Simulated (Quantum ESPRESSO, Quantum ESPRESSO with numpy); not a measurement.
# Germanium: pressure against V/V0, fitted and tested on a withheld row

System: Germanium, 2 Ge in the cell, space group Fd-3m. Cell as run: a = 4.009, b = 4.009, c = 4.009 Å, angles 60.0, 60.0, 60.0°, 2 atoms. From the study “Germanium: band edges against volume”.

Method: DFT PBEsol, scalar-relativistic, plane waves, GBRV ultrasoft pseudopotentials (Quantum ESPRESSO 7.5). Settings shared by all rows: cutoff 45 Ry, 10×10×10 k-mesh. Semilocal functionals usually give gaps that are too small, and light masses that are too light along with them. Spin–orbit coupling is left out, which can shift and split bands of the heavier elements.

Symmetry fixes shape and sites; hole masses are thermal values and scatter by a few per cent.

Computed values, one withheld:

| V/V0 | pressure (GPa) |
| --- | --- |
| 0.88 | ? |
| 0.91 | 8.02 |
| 0.94 | 4.85 |
| 0.96 | 3.02 |
| 0.98 | 1.39 |
| 1 | 0.00 |
| 1.02 | -1.29 |
| 1.04 | -2.42 |
| 1.06 | -3.44 |

Q: Choose a law, fit it, and give the withheld pressure (V/V0 = 0.88).

**Law.** The bulk modulus is B = −dP/d ln V, and it changes with volume, so the pressure is fitted as a parabola in u = ln(V/0.98). In symbols, P = c0 + c1 u + c2 u², with pressure in GPa.

**Fit.** Least squares on 8 rows gives c0 = 1.4147, c1 = -75.5038 and c2 = 179.375.

```
V/V0          u  computed     fit  computed − fit
0.91  -0.074108      8.02   7.995           0.025
0.94  -0.041673      4.85   4.873          -0.023
0.96  -0.020619      3.02   3.048          -0.028
0.98          0      1.39   1.415          -0.025
   1   0.020203      0.00  -0.037           0.037
1.02   0.040005     -1.29  -1.319           0.029
1.04   0.059423     -2.42  -2.439           0.019
1.06   0.078472     -3.44  -3.406          -0.034
```

At V = 0.98, where u = 0, the slope gives B = −dP/d ln V = 75.5 GPa. The fit crosses zero pressure at u = 0.0197, V = 0.9995.

**Prediction.** At V/V0 = 0.88, u = -0.10763, so the law predicts 11.619 GPa. The computed value is 11.79 GPa, 0.171 above the prediction (1.5 % of it). The row lies beyond the fitted rows, so this is an extrapolation. The miss is 6.1 times the rms residual of the fit, 0.028.

Measured cost of this study's runs, whether or not they are used above (Quantum ESPRESSO's pw.x, PBEsol, Ge, 2 atoms, cutoff 45 Ry), all on 4 MPI ranks of Arm Neoverse V1, shared host:

| run | k-mesh | dense mesh | runs | wall time |
| --- | --- | --- | --- | --- |
| SCF | 6×6×6 | – | 1 | 2.6 s |
| cell relaxation | 10×10×10 | – | 1 | 30 s |
| SCF | 10×10×10 | – | 10 | 4.7 to 8.1 s each |
| states at fixed density | 14×14×14 | 14×14×14 | 7 | 5.3 to 8.9 s each |
| bands at fixed density | – | – | 21 | 1.8 to 17 s each |
| states at fixed density | 16×16×16 | 16×16×16 | 2 | 7.2 s each |

Each time is that of one step. Some steps read the files of earlier runs, which need not all be listed here.

[Launcher and loader lines and one remark on files are left out of these logs.]

[Logs are printed without paths, hosts, clocks, repeated set-up lines and the standing remarks that a program may print on its own settings, such as how far it seeks lower states.]

[Hosts, paths, dates, database ids (printed as entryN), source tags and the programs' standing remarks are cut or masked in the printed files.]
